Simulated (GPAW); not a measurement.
**MoSe2 (R3m): the Se K absorption edge**

Aim: the dependence of the Se K near-edge features of MoSe2 (R3m) on volume.

Main program and level: GPAW 26.7.0; X-ray absorption from dipole matrix elements to empty bands, plane-wave PAW LDA.

## 1. Set-up

Symmetry: R3m, No. 160, trigonal system. The conventional cell has a = 3.292 Å, b = 3.292 Å, c = 19.392 Å, α = 90.00°, β = 90.00°, γ = 120.00°. Mo has 6 Se at 2.49 Å nearest. Nearest to Se lie 3 Mo at 2.49 Å. Nearest to Se lie 3 Mo at 2.49 Å. Farther neighbours and most contacts between anions are not listed.

## 2. The field without a hole

A plain self-consistent run shows whether there is a gap, which decides the set-up of the core-hole run.

File scf.py:

```python
import numpy as np
from ase import Atoms
from ase.parallel import parprint, paropen
from gpaw import GPAW, PW, FermiDirac, Mixer, MixerDif, setup_paths
from gpaw.test import gen
setup_paths.insert(0, '.')
gen('Se', name='nch1s', xcname='LDA', corehole=(1, 0, 0), write_xml=True)
from gpaw.mpi import world
world.barrier()

atoms = Atoms('MoSe2',
    cell=[[1.64600095, 0.95031909, 6.464],
     [-1.64600095, 0.95031909, 6.464],
     [0, -1.90063818, 6.464]],
    scaled_positions=[[0.3333, 0.3333, 0.3333],
     [0.5833, 0.5833, 0.5833],
     [0.74963333, 0.74963333, 0.74963333]],
    pbc=True)
atoms.calc = calc = GPAW(legacy_gpaw=True, mode=PW(430, force_complex_dtype=True), xc='LDA', setups={1: 'nch1s'},
    kpts={'size': (9, 9, 9), 'gamma': True}, occupations=FermiDirac(0.05),
    charge=0, mixer=Mixer(0.1, 5, 50), maxiter=150,
    convergence={'density': 0.0001, 'eigenstates': 1e-6}, txt='scf.txt')
energy = atoms.get_potential_energy() + calc.get_reference_energy()
ef = calc.get_fermi_level()
out = dict(energy=energy, fermi=ef, forces=atoms.get_forces().tolist())
parprint(f'all-electron energy {energy:.4f} eV, Fermi level {ef:.4f} eV')
ev = np.array([[calc.get_eigenvalues(k, s) for k in range(len(calc.get_ibz_k_points()))] for s in range(calc.get_number_of_spins())])
out['homo'], out['lumo'], out['counts'] = ev[ev < ef].max(), ev[ev > ef].min(), sorted(set((ev < ef).sum((0, 2)).tolist()))
out['filled'] = (ev[:, 0] < ef).sum(1).tolist()
import json
with paropen('out.json', 'w') as f:
    json.dump(out, f)
```

Run with:

```bash
> OMP_NUM_THREADS=1 mpirun -n 4 gpaw python scf.py
```

Numbers of over 12 decimals in the logs are rounded to 6 here.

Output:

```text
Input parameters:
  convergence: {density: 0.0001,
                eigenstates: 1e-06}
  kpts: {gamma: True,
         size: (9, 9, 9)}
  maxiter: 150
  mixer: {backend: pulay,
          beta: 0.1,
          method: separate,
          nmaxold: 5,
          weight: 50}
  mode: {ecut: 430.0,
         force_complex_dtype: True,
         name: pw}
  occupations: {fixmagmom: False,
                name: fermi-dirac,
                width: 0.05}
  setups: {1: nch1s}

Initialize ...

[... PAW data sets ...]

Reference energy: -242054.160313  # eV

Spin-paired calculation

[... convergence settings ...]
Symmetries present (total): 2
  [... symmetry matrices ...]

729 k-points: 9 x 9 x 9 Monkhorst-Pack grid
205 k-points in the irreducible part of the Brillouin zone
       k-points in crystal coordinates                weights
   0:     0.00000000    0.00000000    0.00000000          1/729
   1:     0.00000000    0.00000000    0.11111111          2/729
   2:     0.00000000    0.00000000    0.22222222          2/729
   3:     0.00000000    0.00000000    0.33333333          2/729
   4:     0.00000000    0.00000000    0.44444444          2/729
   5:     0.11111111   -0.11111111    0.00000000          2/729
   6:     0.11111111   -0.11111111    0.11111111          4/729
   7:     0.11111111   -0.11111111    0.22222222          4/729
   8:     0.11111111   -0.11111111    0.33333333          4/729
   9:     0.11111111   -0.11111111    0.44444444          4/729
          ...
 204:     0.44444444    0.44444444    0.44444444          2/729

Wave functions: Plane wave expansion
  Cutoff energy: 430.000 eV
  Number of coefficients (min, max): 1206, 1249
  Pulay-stress correction: 0.000000 eV/Ang^3 (de/decut=0.000000)
  Using FFTW library
  Wavefunction extrapolation:
    Improved wavefunction reuse through dual PAW basis

Occupation numbers: Fermi-Dirac:
  width: 0.0500  # eV

Eigensolver
   Davidson(niter=2)

Densities:
  Coarse grid: 35*35*35 grid
  Fine grid: 70*70*70 grid
  Total Charge: 0.000000

Density mixing:
  Method: separate
  Backend: pulay
  Linear mixing parameter: 0.1
  old densities: 5
  Width of damping distribution: 1.1
  Damping of long wavelength oscillations: 50

[... Hamiltonian set-up ...]
Number of atoms: 3
Number of atomic orbitals: 21
Number of bands in calculation: 20
Number of valence electrons: 26
Bands to converge: occupied

... initialized

Initializing position-dependent things.

Density initialized from atomic densities
Creating initial wave functions:
  20 bands from LCAO basis set

       Se

       Se

       Mo

Atomic positions and initial magnetic moments

Positions:
   0 Mo     0.000000   -0.000000    6.463354    ( 0.0000,  0.0000,  0.0000)
   1 Se     0.000000   -0.000000   11.311354    ( 0.0000,  0.0000,  0.0000)
   2 Se     0.000000    0.000000   14.536890    ( 0.0000,  0.0000,  0.0000)

Unit cell:
           periodic     x           y           z      points  spacing
  1. axis:    yes    1.646001    0.950319    6.464000    35     0.0806
  2. axis:    yes   -1.646001    0.950319    6.464000    35     0.0806
  3. axis:    yes    0.000000   -1.900638    6.464000    35     0.0806

  Lengths:   6.737635   6.737635   6.737635
  Angles:   28.280883  28.280883  28.280883

Effective grid spacing dv^(1/3) = 0.1123

iter:   1   -24.070480
iter:   2   -23.507898   -1.11  -1.18
iter:   3   -23.143259   -1.50  -1.27
iter:   4   -23.025623   -2.12  -1.39
iter:   5   -23.019490   -1.87  -1.61
iter:   6   -22.978790   -2.62  -1.91
iter:   7   -22.979254   -4.19  -2.78
iter:   8   -22.978422c  -4.17  -2.84
iter:   9   -22.978341c  -4.75  -3.16
iter:  10   -22.978340c  -5.61  -3.50
iter:  11   -22.978338c  -6.18c -3.59
iter:  12   -22.978338c  -6.74c -3.75
iter:  13   -22.978336c  -7.01c -3.89
iter:  14   -22.978335c  -7.12c -4.06c

Converged after 14 iterations.

Dipole moment: (-0.000000, 0.000000, 9.489553) |e|*Ang

Energy contributions relative to reference atoms: (reference = -242054.160313)

Kinetic:        +11.009974
Potential:      -14.589960
External:        +0.000000
XC:             -19.061929
Entropy (-ST):   -0.000005
Local:           -0.336418
SIC:             +0.000000
--------------------------
Free energy:    -22.978338
Extrapolated:   -22.978335

Showing only first 2 kpts
 Kpt  Band  Eigenvalues  Occupancy
  0    11      6.98904    2.00000
  0    12      7.21561    2.00000
  0    13     10.44450    0.00000
  0    14     10.44450    0.00000

  1    11      6.97296    2.00000
  1    12      7.43351    2.00000
  1    13     10.12227    0.00000
  1    14     10.18983    0.00000

Fermi level: 8.46421

Gap: 0.837 eV
Transition (v -> c):
  (s=0, k=204, n=12, [0.44, 0.44, 0.44]) -> (s=0, k=147, n=13, [0.44, -0.22, 0.11])
Direct/indirect transitions are different
Direct gap: 1.426 eV
Transition at: (s=0, k=147, n=12, [0.44, -0.22, 0.11])

Forces in eV/Ang:
  0 Mo    0.00000    0.00000   -0.10708
  1 Se    0.00000   -0.00000   -0.45458
  2 Se    0.00000   -0.00000    0.56089
Scalar-relativistic atomic LDA calculation for Se (Selenium, Z=34)
Core hole in 1s state (1s occupation: 2.0)
600 radial gridpoints.
|------------------------------------------------|
|------------------------------------------------|
[... the atom generator's iteration count ...]

Energy contributions:
-------------------------
Kinetic:    +2473.673807
XC:           -84.568572
Potential:  -4815.191637
-------------------------
Total:      -2426.086403

state      eigenvalue         ekin         rmax
-----------------------------------------------
1s^2.0 :  -458.454063   585.610500        0.029
2s^2.0 :   -58.944272   113.958427        0.165
2p^6.0 :   -51.926385   111.024402        0.132
3s^2.0 :    -7.811225    26.858720        0.503
3p^6.0 :    -5.612216    24.321149        0.500
3d^10.0:    -1.962010    19.216000        0.451
4s^2.0 :    -0.642093     3.714776        1.502
4p^4.0 :    -0.244602     2.288913        1.798
-----------------------------------------------
(units: Bohr and Hartree)

Generating PAW setup
Kinetic energy of the core from tauc = 2487.595922
Cutoffs:
rc(s)=1.600
rc(p)=1.900
rc(d)=1.600
rc(vbar)=1.440
rc(comp)=1.600
rc(nct)=1.900

Kinetic energy of the core states: 2457.088603
Charge: 0.0
Core electrons: 28.0
Valence electrons: 6.0
Pseudo-core charge: 1.089569
Shape function alpha=3.906
Pseudo-electron charge 7.390631
state    eigenvalue         norm
--------------------------------
4s(2) :    -0.642093     1.095786
*s    :     0.357907
4p(4) :    -0.244602     1.027373
*p    :     0.755398
*d    :     0.000000
--------------------------------

Diagonalizing with gridspacing h=0.050

state   all-electron     PAW
-------------------------------
4s:      -0.642093    -0.642657
4p:      -0.244602    -0.244988
*d:                    0.040490
*f:                    0.073581
-------------------------------
all-electron energy -242077.1386 eV, Fermi level 8.4642 eV
```

It took 78 s on 4 MPI ranks of Arm Neoverse V2, shared host; peak memory 0.25 GiB; 5.2 min of CPU time.

The mesh shows a gap of 0.84 eV, so the hole is first treated in a charged cell, without the excited electron.

## 3. Supercell without a hole, the energy reference

The photon energy needs a difference of total energies, so the cell and mesh of the coming hole run are first run without a hole.

Edit scf.py of step 2 so:

```diff
@@ -10,12 +10,18 @@
 
-atoms = Atoms('MoSe2',
-    cell=[[1.64600095, 0.95031909, 6.464],
-     [-1.64600095, 0.95031909, 6.464],
-     [0, -1.90063818, 6.464]],
-    scaled_positions=[[0.3333, 0.3333, 0.3333],
-     [0.5833, 0.5833, 0.5833],
-     [0.74963333, 0.74963333, 0.74963333]],
+atoms = Atoms('Mo3Se6',
+    cell=[[-4.93800284, -2.85095727, 0],
+     [4.93800284, -2.85095727, 0],
+     [1.64600095, 0.95031909, 6.464]],
+    scaled_positions=[[0.3333, 0, 0.9999],
+     [0.99996667, 0.33333333, 0.9999],
+     [0.66663333, 0.66666667, 0.9999],
+     [0.5833, 0, 0.7499],
+     [0.24996667, 0.33333333, 0.7499],
+     [0.91663333, 0.66666667, 0.7499],
+     [0.74963333, 0, 0.2489],
+     [0.4163, 0.33333333, 0.2489],
+     [0.08296667, 0.66666667, 0.2489]],
     pbc=True)
-atoms.calc = calc = GPAW(legacy_gpaw=True, mode=PW(430, force_complex_dtype=True), xc='LDA', setups={1: 'nch1s'},
-    kpts={'size': (9, 9, 9), 'gamma': True}, occupations=FermiDirac(0.05),
+atoms.calc = calc = GPAW(legacy_gpaw=True, mode=PW(430, force_complex_dtype=True), xc='LDA', setups={3: 'nch1s'},
+    kpts={'size': (4, 4, 3), 'gamma': True}, occupations=FermiDirac(0.02),
     charge=0, mixer=Mixer(0.1, 5, 50), maxiter=150,
```

Output:

```text
Input parameters:
  convergence: {density: 0.0001,
                eigenstates: 1e-06}
  kpts: {gamma: True,
         size: (4, 4, 3)}
  maxiter: 150
  mixer: {backend: pulay,
          beta: 0.1,
          method: separate,
          nmaxold: 5,
          weight: 50}
  mode: {ecut: 430.0,
         force_complex_dtype: True,
         name: pw}
  occupations: {fixmagmom: False,
                name: fermi-dirac,
[...]
4s(2) :    -0.642093     1.095786
*s    :     0.357907
4p(4) :    -0.244602     1.027373
*p    :     0.755398
*d    :     0.000000
--------------------------------

Diagonalizing with gridspacing h=0.050

state   all-electron     PAW
-------------------------------
4s:      -0.642093    -0.642657
4p:      -0.244602    -0.244988
*d:                    0.040490
*f:                    0.073581
-------------------------------
all-electron energy -726231.4093 eV, Fermi level 8.4479 eV
[key lines of the parts left out:]
Converged after 13 iterations.
Dipole moment: (0.039717, 0.022931, 0.061876) |e|*Ang
Free energy:    -68.928337
Fermi level: 8.44788
```

Elapsed: 26 s, on 4 MPI ranks; peak memory 0.25 GiB.

Reference energy: -726231.409 eV with the cores included.

(Continued in part 2 of 4.)

[Banner, clock and machine lines of the logs are left out without a mark of their own.]

[Logs are printed without paths, hosts, clocks, repeated set-up lines and the standing remarks that a program may print on its own settings, such as how far it seeks lower states.]

[Hosts, paths, dates, database ids (printed as entryN), source tags and the programs' standing remarks are cut or masked in the printed files.]

[Lists of maxima count a maximum above −3 eV only where it reaches 4 % of the highest in the window and stands out from its surroundings by 2 % of it (1.5 % where it reaches 55 %); shoulders and weaker maxima are passed over, and of the rest the first, up to two pre-edge ones and the few strongest are named.]
